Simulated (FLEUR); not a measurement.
# MnPt: which magnetic order is lowest, part 2 of 3

Does MnPt prefer parallel or opposed moments?

FLEUR MaX-R8.1; PBE; all-electron FLAPW, Dirac cores, scalar-relativistic bands.

So far, largest spin moment in the muffin-tin sphere (μB): step 2 (run 1 (ferro +)) 3.74; step 3 (start 2: antiferro q=(0,1/2,1/2) +-) 3.71.

## 4. Order 3, typed as antiferro q=(0,1/2,0) +-

An opposed order shows whether neighbours prefer unlike signs.

The cell is doubled to 4 atoms to hold this order. The mesh is halved along the doubled vector, so that both cells sample the same points. The k list default-1 (kpts.xml, not shown) is a Γ-centred 14×7×10 mesh.

inp.xml reads:

```
<?xml version="1.0" encoding="UTF-8" standalone="no"?>
<fleurInput fleurInputVersion="0.39">
   <comment>
      MnPt
   </comment>
   <calculationSetup>
      <cutoffs Kmax="3.6" Gmax="10.8" GmaxXC="10.8" numbands="0"/>
      <scfLoop itmax="90" minDistance="0.00002" maxIterBroyd="15" imix="Anderson" alpha="0.05" precondParam="0.0" spinf="2.0" sdNocoIR="T"/>
      <coreElectrons ctail="T" frcor="F" kcrel="0" coretail_lmax="0"/>
      <xcFunctional name="pbe" relativisticCorrections="F"/>
      <magnetism jspins="2"/>
      <soc l_soc="F" theta="0.0" phi="0.0" spav="F"/>
      <expertModes spex="0" secvar="F"/>
      <geometryOptimization l_f="F" forcealpha="1.0" forcemix="BFGS" epsdisp="0.00001" epsforce="0.00001"/>
      <ldaU l_linMix="F" mixParam="0.05" spinf="1.0"/>
   </calculationSetup>
   <cell>
      <bzIntegration valenceElectrons="62.0" mode="hist" fermiSmearingEnergy="0.0055124">
         <kPointListSelection listName="default-1"/>
         <xi:include xmlns:xi="http://www.w3.org/2001/XInclude" href="kpts.xml"> </xi:include>
      </bzIntegration>
      <xi:include xmlns:xi="http://www.w3.org/2001/XInclude" href="sym.xml"> </xi:include>
      <bulkLattice scale="1.0">
         <bravaisMatrix>
            <row-1>    5.3479249326179996     0.0000000000000000     0.0000000000000000</row-1>
            <row-2>    0.0000000000000000    10.6958498652359992     0.0000000000000000</row-2>
            <row-3>    0.0000000000000000     0.0000000000000000     6.9163976160359999</row-3>
         </bravaisMatrix>
      </bulkLattice>
   </cell>
   <atomSpecies>
      <species name="Manganese 3.500" element="Mn" atomicNumber="25">
         <mtSphere radius="2.5" gridPoints="827" logIncrement="0.015"/>
         <atomicCutoffs lmax="10" lnonsphr="8"/>
         <electronConfig flipSpins="F">
            <coreConfig>(1s1/2) (2s1/2) (2p1/2) (2p3/2)</coreConfig>
            <valenceConfig>(3s1/2) (3p1/2) (3p3/2) (4s1/2) (3d3/2) (3d5/2)</valenceConfig>
            <stateOccupation state="(3d3/2)" spinUp="1.25" spinDown="0.75"/>
            <stateOccupation state="(3d5/2)" spinUp="3.0" spinDown="0.0"/>
         </electronConfig>
         <energyParameters s="4" p="4" d="3" f="4"/>
         <lo type="SCLO" l="0" n="3" eDeriv="0"/>
         <lo type="SCLO" l="1" n="3" eDeriv="0"/>
      </species>
      <species name="Manganese -3.500" element="Mn" atomicNumber="25">
         <mtSphere radius="2.5" gridPoints="827" logIncrement="0.015"/>
         <atomicCutoffs lmax="10" lnonsphr="8"/>
         <electronConfig flipSpins="F">
            <coreConfig>(1s1/2) (2s1/2) (2p1/2) (2p3/2)</coreConfig>
            <valenceConfig>(3s1/2) (3p1/2) (3p3/2) (4s1/2) (3d3/2) (3d5/2)</valenceConfig>
            <stateOccupation state="(3d3/2)" spinUp="0.75" spinDown="1.25"/>
            <stateOccupation state="(3d5/2)" spinUp="0.0" spinDown="3.0"/>
         </electronConfig>
         <energyParameters s="4" p="4" d="3" f="4"/>
         <lo type="SCLO" l="0" n="3" eDeriv="0"/>
         <lo type="SCLO" l="1" n="3" eDeriv="0"/>
      </species>
      <species name="Platinum (Pt)" element="Pt" atomicNumber="78">
         <mtSphere radius="2.5" gridPoints="827" logIncrement="0.016"/>
         <atomicCutoffs lmax="10" lnonsphr="8"/>
         <electronConfig flipSpins="F">
            <coreConfig>(1s1/2) (2s1/2) (2p1/2) (2p3/2) (3s1/2) (3p1/2) (3p3/2) (4s1/2) (3d3/2) (3d5/2) (4p1/2) (4p3/2) (5s1/2) (4d3/2) (4d5/2) (4f5/2) (4f7/2)</coreConfig>
            <valenceConfig>(5p1/2) (5p3/2) (6s1/2) (5d3/2) (5d5/2)</valenceConfig>
            <stateOccupation state="(6s1/2)" spinUp="0.500000" spinDown="0.500000"/>
            <stateOccupation state="(5d3/2)" spinUp="1.800000" spinDown="1.800000"/>
            <stateOccupation state="(5d5/2)" spinUp="2.700000" spinDown="2.700000"/>
         </electronConfig>
         <energyParameters s="6" p="6" d="5" f="5"/>
         <lo type="SCLO" l="1" n="5" eDeriv="0"/>
      </species>
   </atomSpecies>
   <atomGroups>
      <atomGroup species="Manganese 3.500">
         <relPos label="                   1">.0000000000 .0000000000 .0000000000</relPos>
         <force calculate="T" relaxXYZ="TTT"/>
      </atomGroup>
      <atomGroup species="Manganese -3.500">
         <relPos label="                   2">.0000000000 1.000/2.000 .0000000000</relPos>
         <force calculate="T" relaxXYZ="TTT"/>
      </atomGroup>
      <atomGroup species="Platinum (Pt)">
         <relPos label="                   3">1.000/2.000 1.000/4.000 1.000/2.000</relPos>
         <relPos label="                   4">1.000/2.000 -1.000/4.000 1.000/2.000</relPos>
         <force calculate="T" relaxXYZ="TTT"/>
      </atomGroup>
   </atomGroups>
   <output dos="F" band="F" slice="F">
      <bandDOS minEnergy="-.5*Htr" maxEnergy="0.5*Htr" sigma="0.015" storeEVData="T"/>
      <plotting iplot="0" polar="F">
         <plot TwoD="T" vec1="  1.0  0.0  0.0" vec2="  0.0  1.0  0.0" vec3="  0.0  0.0  1.0" zero="  0.0  0.0  0.0" file="plot"/>
      </plotting>
      <moessbauerParams electricFieldGradient="F" isomerShift="F" coreHyperfine="F" valenceHyperfine="F"/>
   </output>
</fleurInput>
```

crystal.txt reads:

```
MnPt
&input film=F cartesian=F /
2.83000000000  0.00000000000  0.00000000000
0.00000000000  5.66000000000  0.00000000000
0.00000000000  0.00000000000  3.66000000000
1.8897261246
1.0 1.0 1.0

4
25 0.00000000000  0.00000000000  0.00000000000 : 3.500
25 0.00000000000  0.50000000000  0.00000000000 : -3.500
78 0.50000000000  0.25000000000  0.50000000000
78 0.50000000000  0.75000000000  0.50000000000

&kpt div1=14 div2=7 div3=10 gamma=T /
```

Started as:

```console
$ OMP_NUM_THREADS=1 inpgen -f crystal.txt > inpgen.log  # inp.xml is then edited as shown
$ OMP_NUM_THREADS=1 mpirun -n 4 fleur_MPI > fleur.log
```

What it wrote:

```text
[banner, memory and clock lines left out]
Welcome to FLEUR        (www.flapw.de)
      MaX-Release 8.1          (www.max-centre.eu)

 ========== k-point set info ==========
 Selected k-point list: default-1
 k-point list type: mesh
 14 x 7 x 10
 Number of k points: 192

 [... set-up left out ...]
 Iteration:     1   Distance:      27.86412216 me/bohr^3
 Iteration:     2   Distance:      16.49581956 me/bohr^3
 Iteration:     3   Distance:      10.97282914 me/bohr^3
 Iteration:     4   Distance:       7.14377639 me/bohr^3
 Iteration:     5   Distance:       5.54352247 me/bohr^3
[...]
<sumOfEigenvalues value="   -23999.4562731780">
               <coreElectrons value="-23964.5087322381"/>
               <valenceElectrons value="-34.9475409400"/>
            </sumOfEigenvalues>
         [... left out ...]
            <freeEnergy value="-39210.8341018420"/>
            <extrapolationTo0K value="-39210.8315078002"/>
         </totalEnergy>
         <densityConvergence units="me/bohr^3">
            <chargeDensity spin="1" distance="0.0000033449"/>
            <chargeDensity spin="2" distance="0.0000033424"/>
            <overallChargeDensity distance="0.0000024004"/>
            <spinDensity distance="0.0000062417"/>
         </densityConvergence>
      </iteration>
```

Elapsed: 3.3 min, on 4 MPI ranks of Arm Neoverse V1, shared host; peak memory 0.42 GiB; 13 min of CPU time.

Spin moment in the muffin-tin sphere by atom:

```
atom  spin moment in the muffin-tin sphere (μB)
 Mn1                                       3.73
 Mn2                                      -3.73
 Pt3                                       0.00
 Pt4                                       0.00
```

This step gave:

| Property | Result |
| --- | --- |
| free energy | -1066981.1518 eV |
| program's band gap on this mesh (in a metal only a level spacing) | 8.00e-10 eV |
| magnetization | 0 μB |
| final state | antiferromagnetic |

It lies 207 meV a seeded atom under the first start, and its largest moment is 3.73 μB against 3.74 μB.

## 5. Order 4, typed as antiferro q=(1/2,1/2,1/2) +-

Another pattern of signs weighs the neighbour shells otherwise.

The cell is doubled to 4 atoms to hold this order. Its mesh is not equivalent to the first one. The k list default-1 (kpts.xml, not shown) is a Γ-centred 13×13×13 mesh.

inp.xml, as its differences from that of step 4:

```diff
@@ -24,5 +24,5 @@
          <bravaisMatrix>
-            <row-1>    5.3479249326179996     0.0000000000000000     0.0000000000000000</row-1>
-            <row-2>    0.0000000000000000    10.6958498652359992     0.0000000000000000</row-2>
-            <row-3>    0.0000000000000000     0.0000000000000000     6.9163976160359999</row-3>
+            <row-1>   10.6958498652359992     0.0000000000000000     0.0000000000000000</row-1>
+            <row-2>    5.3479249326179996     5.3479249326179996     0.0000000000000000</row-2>
+            <row-3>    5.3479249326179996     0.0000000000000000     6.9163976160359999</row-3>
          </bravaisMatrix>
@@ -77,3 +77,3 @@
       <atomGroup species="Manganese -3.500">
-         <relPos label="                   2">.0000000000 1.000/2.000 .0000000000</relPos>
+         <relPos label="                   2">1.000/2.000 .0000000000 .0000000000</relPos>
          <force calculate="T" relaxXYZ="TTT"/>
@@ -81,4 +81,4 @@
       <atomGroup species="Platinum (Pt)">
-         <relPos label="                   3">1.000/2.000 1.000/4.000 1.000/2.000</relPos>
-         <relPos label="                   4">1.000/2.000 -1.000/4.000 1.000/2.000</relPos>
+         <relPos label="                   3">-1.000/4.000 1.000/2.000 1.000/2.000</relPos>
+         <relPos label="                   4">1.000/4.000 1.000/2.000 1.000/2.000</relPos>
          <force calculate="T" relaxXYZ="TTT"/>
```

crystal.txt reads:

```
MnPt
&input film=F cartesian=F /
5.66000000000  0.00000000000  0.00000000000
2.83000000000  2.83000000000  0.00000000000
2.83000000000  0.00000000000  3.66000000000
1.8897261246
1.0 1.0 1.0

4
25 0.00000000000  0.00000000000  0.00000000000 : 3.500
25 0.50000000000  0.00000000000  0.00000000000 : -3.500
78 0.75000000000  0.50000000000  0.50000000000
78 0.25000000000  0.50000000000  0.50000000000

&kpt div1=13 div2=13 div3=13 gamma=T /
```

What it wrote:

```text
[banner, memory and clock lines left out]
Welcome to FLEUR        (www.flapw.de)
      MaX-Release 8.1          (www.max-centre.eu)

 ========== k-point set info ==========
 Selected k-point list: default-1
 k-point list type: mesh
 0 x 0 x 0
 Number of k points: 344

 [... set-up left out ...]
 Iteration:     1   Distance:      27.28026761 me/bohr^3
 Iteration:     2   Distance:      16.46079311 me/bohr^3
 Iteration:     3   Distance:      10.88625623 me/bohr^3
 Iteration:     4   Distance:       6.92007107 me/bohr^3
 Iteration:     5   Distance:       5.31464826 me/bohr^3
[...]
<sumOfEigenvalues value="   -23999.4587162044">
               <coreElectrons value="-23964.4741564864"/>
               <valenceElectrons value="-34.9845597180"/>
            </sumOfEigenvalues>
         [... left out ...]
            <freeEnergy value="-39210.8372075927"/>
            <extrapolationTo0K value="-39210.8343693914"/>
         </totalEnergy>
         <densityConvergence units="me/bohr^3">
            <chargeDensity spin="1" distance="0.0000078471"/>
            <chargeDensity spin="2" distance="0.0000078234"/>
            <overallChargeDensity distance="0.0000080770"/>
            <spinDensity distance="0.0000134286"/>
         </densityConvergence>
      </iteration>
```

Elapsed: 5.4 min, on 4 MPI ranks; peak memory 0.44 GiB; 22 min of CPU time.

Numbers from this step:

```yaml
free_energy: -1066981.2363 eV
program_s_band_gap_on_this_mesh_in_a_metal_only_a_level_spacing: 1.00e-10 eV
magnetization: 0 μB
final_state: antiferromagnetic
largest_moment: 3.688 μB
```

It lies 249 meV a seeded atom under the first start, and its largest moment is 3.69 μB against 3.74 μB.

## 6. Start 5: antiferro q=(0,0,1/2) +-

Another pattern of signs weighs the neighbour shells otherwise.

This order needs a doubled cell of 4 atoms. The mesh is halved along the doubled vector, so that both cells sample the same points. The k list default-1 (kpts.xml, not shown) is a Γ-centred 14×14×5 mesh.

inp.xml, as its differences from that of step 5:

```diff
@@ -24,5 +24,5 @@
          <bravaisMatrix>
-            <row-1>   10.6958498652359992     0.0000000000000000     0.0000000000000000</row-1>
-            <row-2>    5.3479249326179996     5.3479249326179996     0.0000000000000000</row-2>
-            <row-3>    5.3479249326179996     0.0000000000000000     6.9163976160359999</row-3>
+            <row-1>    5.3479249326179996     0.0000000000000000     0.0000000000000000</row-1>
+            <row-2>    0.0000000000000000     5.3479249326179996     0.0000000000000000</row-2>
+            <row-3>    0.0000000000000000     0.0000000000000000    13.8327952320719998</row-3>
          </bravaisMatrix>
@@ -77,3 +77,3 @@
       <atomGroup species="Manganese -3.500">
-         <relPos label="                   2">1.000/2.000 .0000000000 .0000000000</relPos>
+         <relPos label="                   2">.0000000000 .0000000000 1.000/2.000</relPos>
          <force calculate="T" relaxXYZ="TTT"/>
@@ -81,4 +81,4 @@
       <atomGroup species="Platinum (Pt)">
-         <relPos label="                   3">-1.000/4.000 1.000/2.000 1.000/2.000</relPos>
-         <relPos label="                   4">1.000/4.000 1.000/2.000 1.000/2.000</relPos>
+         <relPos label="                   3">1.000/2.000 1.000/2.000 1.000/4.000</relPos>
+         <relPos label="                   4">1.000/2.000 1.000/2.000 -1.000/4.000</relPos>
          <force calculate="T" relaxXYZ="TTT"/>
```

crystal.txt reads:

```
MnPt
&input film=F cartesian=F /
2.83000000000  0.00000000000  0.00000000000
0.00000000000  2.83000000000  0.00000000000
0.00000000000  0.00000000000  7.32000000000
1.8897261246
1.0 1.0 1.0

4
25 0.00000000000  0.00000000000  0.00000000000 : 3.500
25 0.00000000000  0.00000000000  0.50000000000 : -3.500
78 0.50000000000  0.50000000000  0.25000000000
78 0.50000000000  0.50000000000  0.75000000000

&kpt div1=14 div2=14 div3=5 gamma=T /
```

What it wrote:

```text
[banner, memory and clock lines left out]
Welcome to FLEUR        (www.flapw.de)
      MaX-Release 8.1          (www.max-centre.eu)

 ========== k-point set info ==========
 Selected k-point list: default-1
 k-point list type: mesh
 14 x 14 x 5
 Number of k points: 108

 [... set-up left out ...]
 Iteration:     1   Distance:      29.28661857 me/bohr^3
 Iteration:     2   Distance:      16.30170673 me/bohr^3
 Iteration:     3   Distance:      10.89452471 me/bohr^3
 Iteration:     4   Distance:       7.32036034 me/bohr^3
 Iteration:     5   Distance:       5.85334250 me/bohr^3
[...]
<sumOfEigenvalues value="   -23999.2014033692">
               <coreElectrons value="-23964.3314004544"/>
               <valenceElectrons value="-34.8700029149"/>
            </sumOfEigenvalues>
         [... left out ...]
            <freeEnergy value="-39210.8235312906"/>
            <extrapolationTo0K value="-39210.8197635247"/>
         </totalEnergy>
         <densityConvergence units="me/bohr^3">
            <chargeDensity spin="1" distance="0.0000119220"/>
            <chargeDensity spin="2" distance="0.0000124116"/>
            <overallChargeDensity distance="0.0000158198"/>
            <spinDensity distance="0.0000184959"/>
         </densityConvergence>
      </iteration>
```

Run time: 96 s. Hardware: 4 MPI ranks; peak memory 0.34 GiB; 6.4 min of CPU time.

This step gave:

- free energy: -1066980.8641 eV
- program's band gap on this mesh (in a metal only a level spacing): 1.81e-8 eV
- magnetization: 0 μB
- final state: antiferromagnetic
- largest moment: 3.761 μB

It lies 62.7 meV a seeded atom under the first start, and its largest moment is 3.76 μB against 3.74 μB.

## 7. Order 6, typed as antiferro q=(1/2,1/2,0) +-

Reversing part of the moments tests the sign of the couplings between them.

The cell is doubled to 4 atoms to hold this order. The mesh is halved along the doubled vector, so that both cells sample the same points. The k list default-1 (kpts.xml, not shown) is a Γ-centred 7×14×10 mesh.

inp.xml, as its differences from that of step 6:

```diff
@@ -24,5 +24,5 @@
          <bravaisMatrix>
-            <row-1>    5.3479249326179996     0.0000000000000000     0.0000000000000000</row-1>
-            <row-2>    0.0000000000000000     5.3479249326179996     0.0000000000000000</row-2>
-            <row-3>    0.0000000000000000     0.0000000000000000    13.8327952320719998</row-3>
+            <row-1>   10.6958498652359992     0.0000000000000000     0.0000000000000000</row-1>
+            <row-2>    5.3479249326179996     5.3479249326179996     0.0000000000000000</row-2>
+            <row-3>    0.0000000000000000     0.0000000000000000     6.9163976160359999</row-3>
          </bravaisMatrix>
@@ -77,3 +77,3 @@
       <atomGroup species="Manganese -3.500">
-         <relPos label="                   2">.0000000000 .0000000000 1.000/2.000</relPos>
+         <relPos label="                   2">1.000/2.000 .0000000000 .0000000000</relPos>
          <force calculate="T" relaxXYZ="TTT"/>
@@ -81,4 +81,4 @@
       <atomGroup species="Platinum (Pt)">
-         <relPos label="                   3">1.000/2.000 1.000/2.000 1.000/4.000</relPos>
-         <relPos label="                   4">1.000/2.000 1.000/2.000 -1.000/4.000</relPos>
+         <relPos label="                   3">.0000000000 1.000/2.000 1.000/2.000</relPos>
+         <relPos label="                   4">1.000/2.000 1.000/2.000 1.000/2.000</relPos>
          <force calculate="T" relaxXYZ="TTT"/>
```

crystal.txt reads:

```
MnPt
&input film=F cartesian=F /
5.66000000000  0.00000000000  0.00000000000
2.83000000000  2.83000000000  0.00000000000
0.00000000000  0.00000000000  3.66000000000
1.8897261246
1.0 1.0 1.0

4
25 0.00000000000  0.00000000000  0.00000000000 : 3.500
25 0.50000000000  0.00000000000  0.00000000000 : -3.500
78 0.00000000000  0.50000000000  0.50000000000
78 0.50000000000  0.50000000000  0.50000000000

&kpt div1=7 div2=14 div3=10 gamma=T /
```

What it wrote:

```text
[banner, memory and clock lines left out]
Welcome to FLEUR        (www.flapw.de)
      MaX-Release 8.1          (www.max-centre.eu)

 ========== k-point set info ==========
 Selected k-point list: default-1
 k-point list type: mesh
 7 x 14 x 10
 Number of k points: 192

 [... set-up left out ...]
 Iteration:     1   Distance:      25.70518426 me/bohr^3
 Iteration:     2   Distance:      15.68599993 me/bohr^3
 Iteration:     3   Distance:      10.90817485 me/bohr^3
 Iteration:     4   Distance:       6.63326183 me/bohr^3
 Iteration:     5   Distance:       5.47527417 me/bohr^3
[...]
<sumOfEigenvalues value="   -23999.3175535796">
               <coreElectrons value="-23964.2498050982"/>
               <valenceElectrons value="-35.0677484814"/>
            </sumOfEigenvalues>
         [... left out ...]
            <freeEnergy value="-39210.8418376651"/>
            <extrapolationTo0K value="-39210.8402635941"/>
         </totalEnergy>
         <densityConvergence units="me/bohr^3">
            <chargeDensity spin="1" distance="0.0000131171"/>
            <chargeDensity spin="2" distance="0.0000121943"/>
            <overallChargeDensity distance="0.0000169265"/>
            <spinDensity distance="0.0000188418"/>
         </densityConvergence>
      </iteration>
```

Elapsed: 3.2 min, on 4 MPI ranks; peak memory 0.4 GiB; 13 min of CPU time.

This step gave:

```yaml
free_energy: -1066981.3623 eV
program_s_band_gap_on_this_mesh_in_a_metal_only_a_level_spacing: 5.70e-8 eV
magnetization: 0 μB
final_state: antiferromagnetic
largest_moment: 3.760 μB
```

It lies 312 meV a seeded atom under the first start, and its largest moment is 3.76 μB against 3.74 μB.

## 8. Energies of the orders

Free energies are divided by the number of seeded atoms, so that cells of unlike size compare. Wavevectors q in the names are fractions of the primitive cell's reciprocal vectors.

Orders:

```
                       start        final state  typed order kept  energy over the lowest (meV a seeded atom)  largest sphere moment (μB)  net moment (μB a primitive cell)  mesh matched  CPU time (s)
                     ferro +      ferromagnetic               yes                                       311.8                       3.742                             4.105           yes         198.2
  antiferro q=(0,1/2,1/2) +-  antiferromagnetic               yes                                       262.9                       3.711                                 0            no         970.2
    antiferro q=(0,1/2,0) +-  antiferromagnetic               yes                                       105.3                       3.731                                 0           yes           785
antiferro q=(1/2,1/2,1/2) +-  antiferromagnetic               yes                                          63                       3.688                                 0            no          1302
    antiferro q=(0,0,1/2) +-  antiferromagnetic               yes                                       249.1                       3.761                                 0           yes         382.5
  antiferro q=(1/2,1/2,0) +-  antiferromagnetic               yes                                           0                        3.76                                 0           yes         765.4
```

[end of part 2 of 3]

[Logs and program files are shortened in this print: banners, set-up blocks, solver, clock and traceback lines can be left out without a mark of their own.]

[Logs are printed without paths, hosts, clocks, repeated set-up lines and the standing remarks that a program may print on its own settings, such as how far it seeks lower states.]

[Hosts, paths, dates, database ids (printed as entryN), source tags and the programs' standing remarks are cut or masked in the printed files.]

[Where a cell is said to come from a database of computed structures, the database is the Materials Project.]
